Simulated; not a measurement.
## Na2MoO4 (Fd-3m): Ir_Mo, q = −2

One charge state (−2) of a substitutional impurity in Na2MoO4 (Fd-3m), run in a cell of 56 host atoms with 1 Mo taken out and 1 Ir put in.

Method: plane-wave PAW DFT, PBEsol; relaxation and single points of a defect supercell at fixed charge in a uniform background.

This is a report of a sequence of runs, with most program output left out.

## 1. Starting point

The cell holds 56 atoms: 16 Na, 7 Mo, 1 Ir and 32 O. Cell: a = 9.086 Å, b = 9.086 Å, c = 9.086 Å, α = 90.0°, β = 90.0°, γ = 90.0°. It derives from Na2MoO4 (space group Fd-3m). Nearest the centre at fractional (0.500, 0.500, 0.500): Ir20 at 0.00 Å, O30 at 1.77 Å, O39 at 1.77 Å, O36 at 1.77 Å, O49 at 1.77 Å, O26 at 3.74 Å, O27 at 3.74 Å, O25 at 3.74 Å. The cell carries charge −2.

The host's dielectric constants go in as inputs: 2.94 for the electrons alone, 6.43 with the ions, from a response run on this crystal (DFPT, PBEsol) at that run's own cell.

The cell's shortest repeat is 9.1 Å.

The total moment is held at 1 μB.

## 2. Relaxing the atoms, PBEsol

Random displacements of about 0.05 Å break the site symmetry at the start, so that the relaxation can reach a distorted minimum if there is one. Forces are taken at the zone centre alone. The cell holds 2 electrons more than the neutral one, with a uniform background that keeps it neutral on the whole. The electron count is odd, so at least one spin is unpaired; this run locks the moment at 1 μB.

File qm2_M1.relax_smeared/input.yaml:

```yaml
crystal:
  lattice:
    - [9.08595436, 0.0, 0.0]
    - [0.0, 9.08595436, 0.0]
    - [0.0, 0.0, 9.08595436]
  atoms:
    - { symbol: Na, position: [0.125, 0.125, 0.125] }
    - { symbol: Na, position: [0.125, 0.625, 0.625] }
    - { symbol: Na, position: [0.625, 0.125, 0.625] }
    - { symbol: Na, position: [0.625, 0.625, 0.125] }
    - { symbol: Na, position: [0.125, 0.375, 0.375] }
    - { symbol: Na, position: [0.125, 0.875, 0.875] }
    - { symbol: Na, position: [0.625, 0.375, 0.875] }
    - { symbol: Na, position: [0.625, 0.875, 0.375] }
[... 44 atom lines left out ...]
    - { symbol: O, position: [0.36275191, 0.13724809, 0.63724809] }
    - { symbol: O, position: [0.36275191, 0.63724809, 0.13724809] }
    - { symbol: O, position: [0.86275191, 0.13724809, 0.13724809] }
    - { symbol: O, position: [0.86275191, 0.63724809, 0.63724809] }
  supercell: [1, 1, 1]
  defects: [{ substitution: { at: 19, symbol: Ir } }]
total_charge: -2
basis:
  ecutwfc: 420
  xc_grid: 2
hamiltonian:
  xc: pbesol
  pseudopotentials: { kind: paw, paw: { folder: soft_1 }, xc_functional: pbe }
kpoints:
  mp_grid: { grid: [1, 1, 1] }
magnetization:
  spin_polarized: true
  initial_magnetization: 1
  spin_locking: { lock_magnetization: hard }
scf:
  occupations: { method: fermi_dirac, width: 0.01 }
  max_iter: 80
output:
  forces: true
  charged_corrections: { epsilon: 2.94, static_epsilon: 6.43 }
relax:
  f_tol: 0.01
  max_steps: 80
  random_displacement: { amplitude: 0.05, seed: 1592 }
checkpoint:
  write: "../qm2_M1.relax_smeared.run"
  compress: false
  write_wavefunctions: true
  write_every: 100000
```

Command:

```console
dft run input.yaml --threads 4 --pin off --max-ram 7536MiB --backend cpu --events-out ev --progress --plain --runs-dir out
```

Elapsed: 2.8 min, on 4 threads of Arm Neoverse V1, shared host; peak memory 1.6 GiB.

The steps of the relaxation:

```csv
step,energy less that of the first step (eV),largest force component (eV/Å)
1,0.0000,3.3568
2,-1.3258,0.7698
3,-1.4772,0.4200
4,-1.5019,0.3313
5,-1.5331,0.2743
6,-1.5928,0.3988
7,-1.5400,0.6731
8,-1.6240,0.1806
9,-1.6065,0.3289
10,-1.6387,0.0318
11,-1.6398,0.0322
12,-1.6400,0.0067
```

Relaxation steps 7, 9 were tried and not accepted.

The atoms that moved most (Å, from the sites as typed, ahead of the random displacement, the mean shift of all atoms taken out):

```
atom      dx      dy      dz  length
Ir20  -0.217   0.217  -0.217   0.376
 Na7  -0.079   0.079  -0.177   0.209
Na11  -0.176   0.078  -0.079   0.208
 Na3  -0.078   0.175  -0.079   0.208
 O30  -0.056   0.056   0.147   0.167
 O36   0.147   0.056  -0.056   0.167
 O49  -0.056  -0.147  -0.056   0.167
Mo22   0.084  -0.084   0.084   0.146
```

The largest force component ends at 0.0067 eV/Å, within the tolerance of 0.01 eV/Å. The energy fell by 1.64 eV, counted from the randomly displaced start.

Neighbours of Ir20 at the end:

| atom | distance (Å) |
| --- | --- |
| O36 | 1.849 |
| O49 | 1.849 |
| O30 | 1.849 |
| O39 | 2.117 |
| Mo22 | 3.412 |
| O42 | 3.430 |
| O26 | 3.430 |
| O54 | 3.430 |

## 3. Levels and charges at this geometry

This run also reports how far each state near the gap is spread, and the spin density at the nuclei.

File qm2_M1.point/input.yaml:

```yaml
crystal:
  checkpoint: "../qm2_M1.relax_smeared.run"
  host: checkpoint
total_charge: -2
basis:
  ecutwfc: 420
  xc_grid: 2
hamiltonian:
  xc: pbesol
  pseudopotentials: { kind: paw, paw: { folder: soft_1 }, xc_functional: pbe }
kpoints:
  mp_grid: { grid: [1, 1, 1] }
magnetization:
  spin_polarized: true
  initial_magnetization: 1
  spin_locking: { lock_magnetization: hard }
scf:
  occupations: { method: fermi_dirac, width: 0.01 }
  max_iter: 80
output:
  forces: true
  eigenvalues: true
  charged_corrections:
    epsilon: 2.94
    static_epsilon: 6.43
    defect_position: [0.5, 0.5, 0.5]
  eigenstates: { localisation: true }
  populations: true
  efg: {}
  band_densities: [{ bands: [v1, v1] }, { bands: [c1, c1] }]
  write_density: true
  write_potential: true
  volumetric_format: npy
  elf: true
checkpoint:
  read: "../qm2_M1.relax_smeared.run"
  write: "../qm2_M1.point.run"
  compress: false
  write_wavefunctions: false
  write_every: 100000
```

Wall time 16 s (4 threads); peak memory 1.4 GiB; 57 s of CPU time.

States next to the filling edge at the first k-point, on the run's own zero (eigenstates.tsv). The participation number counts the atoms that a state is spread over, of 56; bands count from 0.

```csv
spin,band,energy (eV),occupation,participation,largest share on,share
down,220,4.610,1.00,3.9,O49,0.29
down,221,4.638,1.00,6.2,O30,0.22
down,222,6.271,1.00,2.1,O39,0.67
down,223,6.271,1.00,2.1,O39,0.67
down,224,7.927,1.00,3.5,Ir20,0.48
down,225,7.927,1.00,3.5,Ir20,0.48
down,226,8.402,0.00,13.0,Mo18,0.18
down,227,8.402,0.00,13.0,Mo19,0.21
down,228,8.465,0.00,9.3,Mo17,0.18
down,229,8.494,0.00,9.9,Mo21,0.17
down,230,8.514,0.00,10.0,Mo22,0.22
up,221,4.598,1.00,3.9,O49,0.29
up,222,6.104,1.00,2.1,O39,0.68
up,223,6.105,1.00,2.1,O39,0.68
up,224,7.782,1.00,3.5,Ir20,0.48
up,225,7.782,1.00,3.5,Ir20,0.48
up,226,8.043,1.00,5.3,Ir20,0.36
up,227,8.397,0.00,13.1,Mo18,0.18
up,228,8.397,0.00,13.1,Mo19,0.19
up,229,8.467,0.00,9.9,Mo17,0.17
up,230,8.503,0.00,10.3,Mo22,0.21
up,231,8.503,0.00,10.3,Mo22,0.21
```

Under PBEsol at the zone centre alone, the highest filled state is spin up, spread over 5 of 56 atoms, and the lowest empty one, 0.35 eV above it, is spin up, spread over 13 of 56 atoms.

Valence electrons by atom (Löwdin), nearest atoms first, with the excess over far atoms of the same element, which can also hold differences between inequivalent host sites (the log counts sites from 0):

```
atom  distance from the centre (Å)  electrons  excess
Ir20                          0.38     15.653       -
 O39                          1.74      7.030   0.321
 O36                          1.92      6.874   0.166
 O30                          1.93      6.874   0.166
 O49                          1.93      6.874   0.166
Na11                          3.56      8.290   0.019
 Na7                          3.56      8.290   0.019
 Na3                          3.56      8.290   0.019
```

The largest moments in the atoms' spheres: O39 0.23, Ir20 0.19, O30 0.02, O36 0.02, O49 0.02, Mo22 0.02 μB.

Contact couplings A = (2/3) μ0 ge μB gN μN ρs / (2S h), for each element's most abundant magnetic isotope:

```
atom  isotope  distance from the centre (Å)  contact spin density (e/Å³)  A (MHz)
Ir20    193Ir                          0.38                         12.5    161.5
 O39      17O                          1.74                         1.17   -104.9
 Na3     23Na                          3.56                        0.173     30.4
Na11     23Na                          3.56                        0.173     30.4
 Na7     23Na                          3.56                        0.173     30.3
 O46      17O                          5.59                        0.249    -22.3
Mo22     95Mo                          3.79                        0.480    -20.8
 O31      17O                          5.07                        0.100     -9.0
 O35      17O                          5.08                        0.100     -9.0
 O51      17O                          5.07                        0.100     -9.0
```

Spin density in the ac plane at fractional y = 0.500, through the centre, with atoms of Mo and Ir within 0.45 Å of it.

Ten even steps from '0' (0.00 e/Å³) to '9' (0.30 e/Å³), each cell a mean:
```
0000000000000000000000000
0000000000000000000000000
0000000000000000000000000
0000000000000000000000000
0000000000000000000000000
0000000000000000000000000
0000000000000000000000000
0000000000000000000000000
0000000000000000000000000
0000000000000000000000000
0000000000003300000000000
0000000000219910000000000
0000000000123200000000000
0000000000012100000000000
0000000000000000000000000
0000000000000000000000000
0000000000000000000000000
0000000000000000000000000
0000000000000000000000000
0000000000000000000000000
0000000000000000000000000
0000000000000000000000000
0000000000000000000000000
0000000000000000000000000
```
Columns run along a (9.1 Å), rows up along c (9.1 Å). Atoms in or near the plane, at fractional coordinates: Mo at (0.00, 0.00), Ir at (0.48, 0.48).

Electrostatic potential energy in the ac plane at fractional y = 0.500, through the centre, with atoms of Mo and Ir within 0.45 Å of it. With pseudopotentials it is smooth inside the atoms' cores, unlike the true potential.

Ten even steps from '_' (-48 eV) to '@' (12 eV), each cell a mean:
```
____==%%@@@@@@@@@@@@@@@@@@@@@@@@@@@@@@@@@@%%**..__
..--**%%@@@@@@@@@@@@@@@@@@@@@@@@@@@@@@@@@@@@%%++::
**##%%@@@@@@@@@@@@@@@@@@@@@@@@@@@@@@@@@@@@@@%%%%##
@@@@@@@@@@@@@@@@@@@@@@@@@@@@@@@@@@@@@@@@@@@@@@@@@@
@@@@@@@@@@@@@@@@@@@@@@@@@@@@@@@@@@@@@@@@@@@@@@@@@@
@@@@@@@@@@@@@@@@@@@@@@@@@@@@@@@@@@@@@@@@@@@@@@@@@@
@@@@@@@@@@@@@@@@@@@@@@@@@@@@@@@@@@@@@@@@@@@@@@@@@@
@@@@@@@@@@@@@@@@@@@@@@@@@@@@@@@@@@@@@@@@@@@@@@@@@@
@@@@@@@@@@@@@@@@@@@@@@@@@@@@@@@@@@@@@@@@@@@@@@@@@@
@@@@@@@@@@@@@@@@@@@@%%%%%%%%@@@@@@@@@@@@@@@@@@@@@@
@@@@@@@@@@@@@@@@@@%%++::::++%%@@@@@@@@@@@@@@@@@@@@
@@@@@@@@@@@@@@@@@@**..______**@@@@@@@@@@@@@@@@@@@@
@@@@@@@@@@@@@@@@@@**..______++%%@@@@@@@@@@@@@@@@@@
@@@@@@@@@@@@@@@@@@##--____..**@@@@@@@@@@@@@@@@@@@@
@@@@@@@@@@@@@@@@@@@@##++==**%%@@@@@@@@@@@@@@@@@@@@
@@@@@@@@@@@@@@@@@@@@@@%%%%%%@@@@@@@@@@@@@@@@@@@@@@
@@@@@@@@@@@@@@@@@@@@@@@@@@@@@@@@@@@@@@@@@@@@@@@@@@
@@@@@@@@@@@@@@@@@@@@@@@@@@@@@@@@@@@@@@@@@@@@@@@@@@
@@@@@@@@@@@@@@@@@@@@@@@@@@@@@@@@@@@@@@@@@@@@@@@@@@
@@@@@@@@@@@@@@@@@@@@@@@@@@@@@@@@@@@@@@@@@@@@@@@@@@
%%%%@@@@@@@@@@@@@@@@@@@@@@@@@@@@@@@@@@@@@@@@@@%%%%
==++##%%@@@@@@@@@@@@@@@@@@@@@@@@@@@@@@@@@@@@%%##==
__..++%%@@@@@@@@@@@@@@@@@@@@@@@@@@@@@@@@@@@@##--__
____--##@@@@@@@@@@@@@@@@@@@@@@@@@@@@@@@@@@%%**..__
```
Columns run along a (9.1 Å; values clipped at the 3rd and 97th percentile), rows up along c (9.1 Å). Atoms in or near the plane, at fractional coordinates: Mo at (0.00, 0.00), Ir at (0.48, 0.48).

Valence density in the ac plane at fractional y = 0.500, through the centre, with atoms of Mo and Ir within 0.45 Å of it. It is the smooth field of the valence electrons, not physical close to the nuclei.

Ten steps, logarithmic in the rise over the least value, from '_' (0.0 e/Å³) to '@' (8.9 e/Å³), each cell a mean:
```
@@%%++--..______________________________..::==##@@
##**==--::..______..____________________..::--++##
==----::::..____......________......____..::------
..::::::..______......________......____..::::::::
__......__________________________________........
__________________________________________________
__________________....________....________________
____......______..............::....______....____
____......____....::::::::::::::::..____......____
____......____....::--====------::..______....____
________________..--++####**==--::..______________
______________..::==##@@@@%%++--..________________
______________..::++%%@@@@@@**--....______________
____......____..::==##%%@@##++--::..______________
____......____..::--==****==--::::..______......__
____......______..::::----::::::::..______......__
______..________..................________________
__________________________________________________
__________________________________________________
..........______......________....________........
::::::::....____......________......____..::::--::
**++----::..____......________....______..::--==++
%%##++--..______________________________..::--**%%
@@%%**--..______________________________..::==##@@
```
Columns run along a (9.1 Å), rows up along c (9.1 Å). Atoms in or near the plane, at fractional coordinates: Mo at (0.00, 0.00), Ir at (0.48, 0.48).

## 4. One more run at this charge

A result that moves with a numerical setting isn't converged in it, so settings are changed against the first run's last step.

File qm2_M1.try0/input.yaml:

```yaml
crystal:
  lattice:
    - [9.08595436, 0.0, 0.0]
    - [0.0, 9.08595436, 0.0]
    - [0.0, 0.0, 9.08595436]
  atoms:
    - { symbol: Na, position: [0.12650363, 0.12222481, 0.12684778] }
    - { symbol: Na, position: [0.13041528, 0.62210941, 0.62543364] }
    - { symbol: Na, position: [0.61592717, 0.14438829, 0.61619574] }
    - { symbol: Na, position: [0.62509016, 0.62209033, 0.13073782] }
[... 2 atom lines left out ...]
    - { symbol: Na, position: [0.61586563, 0.38374456, 0.85541839] }
    - { symbol: Na, position: [0.62508631, 0.86922704, 0.37782625] }
    - { symbol: Na, position: [0.37754126, 0.37454982, 0.13073372] }
    - { symbol: Na, position: [0.37751992, 0.86922373, 0.6254188] }
    - { symbol: Na, position: [0.85521385, 0.38371549, 0.61618845] }
[... 8 atom lines left out ...]
    - { symbol: Ir, position: [0.47565261, 0.52400089, 0.47597578] }
[... 9 atom lines left out ...]
    - { symbol: O, position: [0.38064155, 0.61900705, 0.62880414] }
[... 5 atom lines left out ...]
    - { symbol: O, position: [0.62848836, 0.61901085, 0.38098556] }
[... 2 atom lines left out ...]
    - { symbol: O, position: [0.61018378, 0.38942298, 0.61037644] }
[... 9 atom lines left out ...]
    - { symbol: O, position: [0.38067262, 0.37114476, 0.3809836] }
[... 6 atom lines left out ...]
    - { symbol: O, position: [0.8694462, 0.64456187, 0.64241162] }
  host:
    repeats: [1, 1, 1]
    atoms:
      - { symbol: Na, position: [0.125, 0.125, 0.125] }
      - { symbol: Na, position: [0.125, 0.625, 0.625] }
      # ... 54 more atoms of the perfect host
  symmetry: { detect: false }
total_charge: -2
basis:
  ecutwfc: 420
  xc_grid: 2
hamiltonian:
  xc: pbesol
  pseudopotentials: { kind: paw, paw: { folder: soft_1 }, xc_functional: pbe }
kpoints:
  mp_grid: { grid: [1, 1, 1] }
magnetization:
  spin_polarized: true
  initial_magnetization: 1
  spin_locking: { lock_magnetization: hard }
scf:
  occupations: { method: methfessel_paxton, width: 0.15 }
  max_iter: 80
output:
  forces: true
  eigenvalues: true
  charged_corrections:
    epsilon: 2.94
    static_epsilon: 6.43
    defect_position: [0.5, 0.5, 0.5]
```

It took 27 s on 4 threads; peak memory 1.5 GiB; 1.7 min of CPU time.

The change under test: scf.occupations.method = "methfessel_paxton" (was "fermi_dirac"), scf.occupations.width = 0.15 (was 0.01) and crystal.symmetry = {"detect": false}. Keys that steer the run, such as step limits, occupations and the start, can differ too, as the input shows.

The energy moves by 0.027 eV against the sound run on this structure.

From the caveats of place-levels on the PBEsol run of this state at the zone centre alone, each cut to its opening words:

- charge −2 (1 μB): it parts from the run that its charge is read beside by 2 carriers, of which the mean alone is read, by its potential at epsilon 2.94, taken for that of held [...]
- charge −2 (1 μB): its only k-point is the zone centre, where a defect's energies can be off by tenths of an eV or more
- charge −2 (1 μB): its alignment with the host at atomic sites is doubtful: the mean over the far sites moves by -0.1677 eV from their farther parts to their nearer, more than [...]
- charge −2 (1 μB): its displacements don't fall off away from the defect: farther atoms stand 0.076 Å off the host's places
- charge −2 (1 μB): flagged: stability check not made

Forces of up to 0.12 eV/Å remain, so this geometry is not at rest at this level.

## 5. Outcome

| Quantity | Value |
| --- | --- |
| charge | −2 |
| total moment | 1.00 μB, locked in the input |
| energy gained in the first finished relaxation of this state as set up | 1.64 eV, from the randomly displaced start |
| largest displacement from the ideal sites | 0.38 Å |
| neighbours of Ir20 | O 1.85, O 1.85, O 1.85, O 2.12, Mo 3.41, O 3.43, O 3.43, O 3.43 Å |
| move of Ir20 off its site | 0.38 Å |
| highest filled state at the first k-point | spin up, spread over 5 of 56 atoms |
| lowest empty state at the first k-point | 0.35 eV above it, spin up, spread over 13 of 56 atoms |
| largest contact hyperfine coupling | 162 MHz (193Ir, Ir20) |

In words: At charge −2 the cell relaxes by 1.64 eV from its start (a figure that depends in part on that start) in its first finished relaxation; after the last one (PBEsol) atoms stand up to 0.38 Å from the ideal sites; at the first k-point the highest filled state is spread over 5 of 56 atoms and the lowest empty one lies 0.35 eV above it. place-levels (PBEsol) holds charge −2 at 1 μB. The energy fell by 1.640 eV from the randomly displaced start; against the sites as typed, Ir20 ends farthest off, by 0.38 Å, once the mean shift is taken out. Against a neutral run at the same places, place-levels reads the difference in charge as narrow (1.35 Å where it is widest against the cell, wide from 1.57 Å); the carrier so read can be that of either run. Limits: sampling at the zone centre alone can move energies of charged and open-shell states by tenths of an eV or more in cells of this size; PBEsol makes the gap too small and tends to spread out bound carriers; spin–orbit coupling, which can matter with heavy atoms, is left out.

[Logs are printed without paths, hosts, clocks, repeated set-up lines and the standing remarks that a program may print on its own settings, such as how far it seeks lower states.]

[Hosts, paths, dates, database ids (printed as entryN), source tags and the programs' standing remarks are cut or masked in the printed files.]

[A defect's name tells the site on which it was built; relaxed atoms can leave that site.]

[For some hosts the program warned that the k-mesh of the response run may be too coarse for force constants and the static dielectric constant; such warnings are not shown here.]
